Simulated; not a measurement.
# PtSe2 sheet: optical absorption

A sheet has no bulk dielectric constant, so the results for PtSe2 are given per area.

Method: DFT, PBE, plane-wave PAW, default files, scalar-relativistic, independent-particle optical response without local fields.

Report form: the programs' logs are mostly left out.

### 1. Starting point

The cell holds 3 atoms: 1 Pt and 2 Se. Its edges and angles: a = 3.724 Å, b = 3.724 Å, c = 28.862 Å, α = 90.0°, β = 90.0°, γ = 120.0°. It derives from PtSe2. One layer cut from layered PtSe2. Vacuum lies along c. The height across the vacuum is the one that the program set for its solve, not the one typed.

As a file:

```cif
data_structure
_symmetry_space_group_name_H-M 'P 1'
_symmetry_Int_Tables_number 1
_cell_length_a 3.7240
_cell_length_b 3.7240
_cell_length_c 28.8620
_cell_angle_alpha 90.000
_cell_angle_beta 90.000
_cell_angle_gamma 120.000
_cell_volume 346.64
loop_
_atom_site_label
_atom_site_type_symbol
_atom_site_fract_x
_atom_site_fract_y
_atom_site_fract_z
_atom_site_occupancy
Pt1 Pt 0.33333 0.66667 0.32103 1
Se2 Se 0.00000 0.00000 0.36487 1
Se3 Se 0.66667 0.33333 0.27718 1
```

### 2. Relaxation

The structure was built or cut out here, so it is relaxed before any spectrum is computed.

This step: DFT, PBE, plane-wave PAW, default files, scalar-relativistic, relaxation.

File input.yaml:

```yaml
crystal:
  lattice:
    - [3.724, 0.0, 0.0]
    - [-1.862, 3.2250786, 0.0]
    - [0.0, 0.0, 18.531]
  atoms:
    - { symbol: Pt, position: [0.33333333, 0.66666667, 0.5] }
    - { symbol: Se, position: [0.0, 0.0, 0.56829097] }
    - { symbol: Se, position: [0.66666667, 0.33333333, 0.43170903] }
  periodic: [true, true, false]
kpoints:
  mp_grid: { grid: [8, 8, 1] }
scf:
  occupations: { method: fermi_dirac, width: 0.05 }
hamiltonian:
  xc: pbe
  pseudopotentials: { kind: paw }
output:
  forces: true
  stress: true
relax:
  f_tol: 0.02
  max_steps: 50
  cell: {}
```

Started as:

```console
dft run input.yaml --threads 4 --pin off --max-ram 8192MiB --backend cpu --events-out ev --progress --plain --runs-dir out
```

Elapsed: 7.3 s, on 4 threads of Arm Neoverse V2, shared host; peak memory 0.68 GiB; 25 s of CPU time.

With the open boundary the program solves in a cell lengthened to 28.9 Å along the normal; volumes below are of that cell.

Relaxation path:

| step | energy less that of the first step (eV) | largest force component (eV/Å) | volume (Å³) |
| --- | --- | --- | --- |
| 1 | 0.0000 | 0.6715 | 346.64 |
| 2 | -0.0093 | 0.5606 | 348.45 |
| 3 | -0.0396 | 0.0316 | 350.49 |
| 4 | -0.0397 | 0.0018 | 350.93 |
| 5* | -0.0399 | 0.0018 | 350.93 |

Relaxation steps marked * repeat the geometry before them on a plane-wave basis chosen anew for their cell, so energy and pressure can jump there.

Forces are held to the 12 operations that the run works with; a distortion that breaks them can't arise in this run.

| cell as run | before | after | change |
| --- | --- | --- | --- |
| a (Å) | 3.724 | 3.747 | +0.6 % |
| b (Å) | 3.724 | 3.747 | +0.6 % |

The atoms that moved most (Å, along periodic axes as changes of fractional coordinates times the final cell, across vacuum about the mean position):

| atom | dx | dy | dz | length |
| --- | --- | --- | --- | --- |
| Se2 | 0.000 | 0.000 | 0.043 | 0.043 |
| Se3 | 0.000 | 0.000 | -0.043 | 0.043 |

Final coordinates:

```xyz
3
Lattice="3.7470 0.0000 0.0000 -1.8735 3.2450 0.0000 0.0000 0.0000 28.8620" Properties=species:S:1:pos:R:3
Pt    0.0000    2.1633    9.2655
Se    0.0000    0.0000   10.5742
Se    1.8735    1.0817    7.9568
```

The relaxation ends with a largest force component of 0.0018 eV/Å.

### 3. Ground state and bands

First the ground state: is it a metal or has it a gap?

This step: DFT, PBE, plane-wave PAW, default files, scalar-relativistic, ground state.

The cell differs from the one that the last finished run ended in (c 28.862 → 17.620 Å).

File input.yaml:

```yaml
crystal:
  lattice:
    - [3.7469690896, 0.0, 0.0]
    - [-1.8734845448, 3.2449704188, 0.0]
    - [0.0, 0.0, 17.62]
  atoms:
    - { symbol: Pt, position: [0.3333333333, 0.6666666667, 0.5] }
    - { symbol: Se, position: [0.0, 0.0, 0.5742718256] }
    - { symbol: Se, position: [0.6666666667, 0.3333333333, 0.4257281744] }
kpoints:
  mp_grid: { grid: [8, 8, 1] }
  band_path:
    path:
      - [0.0, 0.0, 0.0]
      - [0.5, 0.0, 0.0]
      - [0.33333333, 0.33333333, 0.0]
      - [0.0, 0.0, 0.0]
    npoints: 20
scf:
  occupations: { method: fermi_dirac, width: 0.05 }
  n_extra_bands: 7
hamiltonian:
  xc: pbe
  pseudopotentials: { kind: paw }
output:
  forces: true
  stress: true
  populations: true
  write_bands: true
```

It took 2.8 s on 4 threads; peak memory 0.58 GiB.

This step gave:

| Item | Value |
| --- | --- |
| free energy | -23462.3605 eV |
| Fermi energy | 0.06497 eV |
| gap by band count | 1.406 eV |
| electrons | 50 |
| symmetry operations | 12 |
| gap on the path | 1.384 eV |
| least direct gap on the path | 1.517 eV |

There is a gap, 1.38 eV on the path, so no carriers' term is needed.

Electronic bands along the path, in eV, zero at the Fermi level; v1 is the highest filled band, c1 the lowest empty one:

| point | v4 | v3 | v2 | v1 | c1 | c2 | c3 | c4 |
| --- | --- | --- | --- | --- | --- | --- | --- | --- |
| Γ | -1.90 | -1.27 | -0.72 | -0.72 | 2.24 | 2.24 | 3.80 | 4.60 |
| halfway | -2.87 | -1.28 | -1.07 | -0.90 | 0.69 | 1.84 | 4.81 | 5.24 |
| M | -2.95 | -2.62 | -2.50 | -2.06 | 1.67 | 2.00 | 4.01 | 5.51 |
| halfway | -3.01 | -2.93 | -1.88 | -1.65 | 1.25 | 1.52 | 4.76 | 6.59 |
| K | -3.17 | -2.88 | -1.65 | -1.65 | 1.10 | 1.10 | 5.39 | 7.46 |
| halfway | -2.90 | -1.55 | -1.39 | -0.73 | 1.08 | 1.12 | 5.49 | 5.58 |
| Γ | -1.90 | -1.27 | -0.72 | -0.72 | 2.24 | 2.24 | 3.80 | 4.60 |

### 4. Spectrum

With the density converged, the vertical transitions are summed over the zone.

This step: DFT, PBE, plane-wave PAW, default files, scalar-relativistic, independent-particle optical response without local fields.

input.yaml, the sections that differ from step 3:

```yaml
kpoints:
  mp_grid: { grid: [8, 8, 1] }
scf:
  occupations: { method: fixed }
output:
  optics:
    e_range: [0, 10]
    de: 0.05
    sigma: 0.1
    nscf_kmesh: { grid: [15, 15, 1] }
    bands: { spectra_wanted_up_to: 10 }
# crystal, hamiltonian: as in step 3
```

The job ended after 22 s (4 threads; peak memory 1.1 GiB).

This step gave:

- static polarisability along x: 8.539 Å
- onset (0.5 % absorbance, or the direct gap if higher): 1.555 eV
- strongest absorbance peak: 6.348 eV
- peak absorbance: 20.86 %
- least direct gap on the mesh: 1.555 eV
- bands summed: 49
- spectra valid up to: 14.48 eV
- program's estimate of the k-sum error in Im epsilon: 0.06 %
- electrons in the f-sum: 18.98

The absorbance of the free sheet, E ∥ x or y has structure finer than the step of the table below, so its rows give means over 0.5 eV, whole bins alone (the curve runs from 0 to 10 eV). Peaks (eV: height): 1.85: 20.0, 2.75: 16.2, 3.55: 11.9, 5.15: 7.79, 6.35: 20.9, 9.50: 7.83.

Absorbance of the free sheet, E ∥ x or y against photon energy; means over each step:

| photon energy (eV) | absorbance of the free sheet, E ∥ x or y (%) |
| --- | --- |
| 1.0 | 7.3e-5 |
| 1.5 | 6.89 |
| 2.0 | 16.1 |
| 2.5 | 12.5 |
| 3.0 | 12.0 |
| 3.5 | 10.3 |
| 4.0 | 8.04 |
| 4.5 | 6.02 |
| 5.0 | 6.34 |
| 5.5 | 6.46 |
| 6.0 | 15.6 |
| 6.5 | 16.8 |
| 7.0 | 11.5 |
| 7.5 | 6.30 |
| 8.0 | 4.95 |
| 8.5 | 4.57 |
| 9.0 | 4.63 |
| 9.5 | 7.08 |

The Im polarisability per area, E ∥ x or y has structure finer than the step of the table below, so its rows give means over 0.5 eV, whole bins alone (the curve runs from 0 to 10 eV). Peaks (eV: height): 1.80: 22.0, 2.75: 11.1, 6.35: 6.64.

The Im polarisability per area, E ∥ x or y by photon energy; means over each step:

photon energy (eV), Im polarisability per area, E ∥ x or y (Å) and a bar:
```
      1.0        0.0 
      1.5        7.7 ###############
      2.0       15.7 ##############################
      2.5        9.0 #################
      3.0        7.3 ##############
      3.5        5.2 ##########
      4.0        3.5 #######
      4.5        2.2 ####
      5.0        2.1 ####
      5.5        2.0 ####
      6.0        4.9 #########
      6.5        5.0 ##########
      7.0        2.9 ######
      7.5        1.4 ###
      8.0        1.0 ##
      8.5        0.9 ##
      9.0        0.8 ##
      9.5        1.3 ##
```

Table of Re polarisability per area, E ∥ x or y by photon energy:

| photon energy (eV) | Re polarisability per area, E ∥ x or y (Å) |
| --- | --- |
| 0.0 | 8.54 |
| 0.5 | 8.98 |
| 1.0 | 10.9 |
| 1.5 | 22.0 |
| 2.0 | -0.655 |
| 2.5 | 2.32 |
| 3.0 | -3.28 |
| 3.5 | -0.257 |
| 4.0 | -2.13 |
| 4.5 | -0.392 |
| 5.0 | 0.704 |
| 5.5 | 2.24 |
| 6.0 | 1.29 |
| 6.5 | -2.81 |
| 7.0 | -1.74 |
| 7.5 | -2.09 |
| 8.0 | -1.22 |
| 8.5 | -0.846 |
| 9.0 | -0.230 |
| 9.5 | -0.198 |
| 10.0 | -0.0466 |

### 5. Static response with local fields

Perturbation theory gives the static response with local fields and the functional's kernel, and it needs no empty bands.

This step: DFT, PBE, plane-wave PAW, default files, scalar-relativistic, static field response by perturbation theory with local fields.

input.yaml, the sections that differ from step 4:

```yaml
crystal:
  lattice:
    - [3.7469690896, 0.0, 0.0]
    - [-1.8734845448, 3.2449704188, 0.0]
    - [0.0, 0.0, 17.62]
  atoms:
    - { symbol: Pt, position: [0.3333333333, 0.6666666667, 0.5] }
    - { symbol: Se, position: [0.0, 0.0, 0.5742718256] }
    - { symbol: Se, position: [0.6666666667, 0.3333333333, 0.4257281744] }
  periodic: [true, true, false]
dielectric: {}
# kpoints, scf, hamiltonian: as in step 4
# output: removed
```

It took 59 s on 4 threads; peak memory 1.5 GiB; 3.7 min of CPU time.

Numbers from this step:

- static polarisability along x: 7.837 Å

Polarisability per area with local fields (Å):

```
7.84 0.00 0.00
0.00 7.84 0.00
0.00 0.00 0.39
```

Diagonal elements. Born, by row:

| atom | Z*xx (e) | Z*yy (e) | Z*zz (e) |
| --- | --- | --- | --- |
| Pt1 | 2.287 | 2.287 | -0.012 |
| Se2 | -1.143 | -1.143 | 0.006 |
| Se3 | -1.143 | -1.143 | 0.006 |

The principal values of the polarisability per area with local fields are 0.39, 7.84 and 7.84 Å.

### 6. Outcome

```json
{
 "gap on the path": "1.38 eV",
 "least direct gap on the path": "1.52 eV",
 "static polarisability along x": "8.54 Å",
 "onset (0.5 % absorbance, or the direct gap if higher)": "1.55 eV",
 "strongest absorbance peak": "6.35 eV",
 "peak absorbance": "20.9 %",
 "static polarisability along x (static response with local fields)": "7.84 Å"
}
```

What this shows: At this level (PBE, independent particles) the PtSe2 sheet has a static in-plane polarisability of 8.54 Å (7.84 Å with local fields) and absorbs 11.2 % of green light at normal incidence. The gap is indirect (1.38 eV), so absorption without phonons can begin only at the direct gap of 1.52 eV. Lines 0.1 eV wide carry a tail of absorption under the direct gap, past the threshold already at 1.38 eV. In the base run the highest peak of the absorbance is 20.9 % of normally incident light, at 6.35 eV (E ∥ x, up to 10 eV). With local fields and the functional's kernel the static response is 7.84 against 8.54 for independent particles (-8 %). In the base spectrum excitons and phonon-assisted transitions are missing, and so are local fields; PBE gaps are as a rule too small, which pulls the onset down and the polarisability up. In the base run ε includes the program's bounded estimate of what the bands above those summed add. Spin-orbit coupling is left out although heavy atoms are present. In the base run the cell is 17.6 Å high, and the in-plane polarisability is (ε − 1) times that height over 4π; a run in another cell uses its own height.

[Logs are printed without paths, hosts, clocks, repeated set-up lines and the standing remarks that a program may print on its own settings, such as how far it seeks lower states.]

[Hosts, paths, dates, database ids (printed as entryN), source tags and the programs' standing remarks are cut or masked in the printed files.]
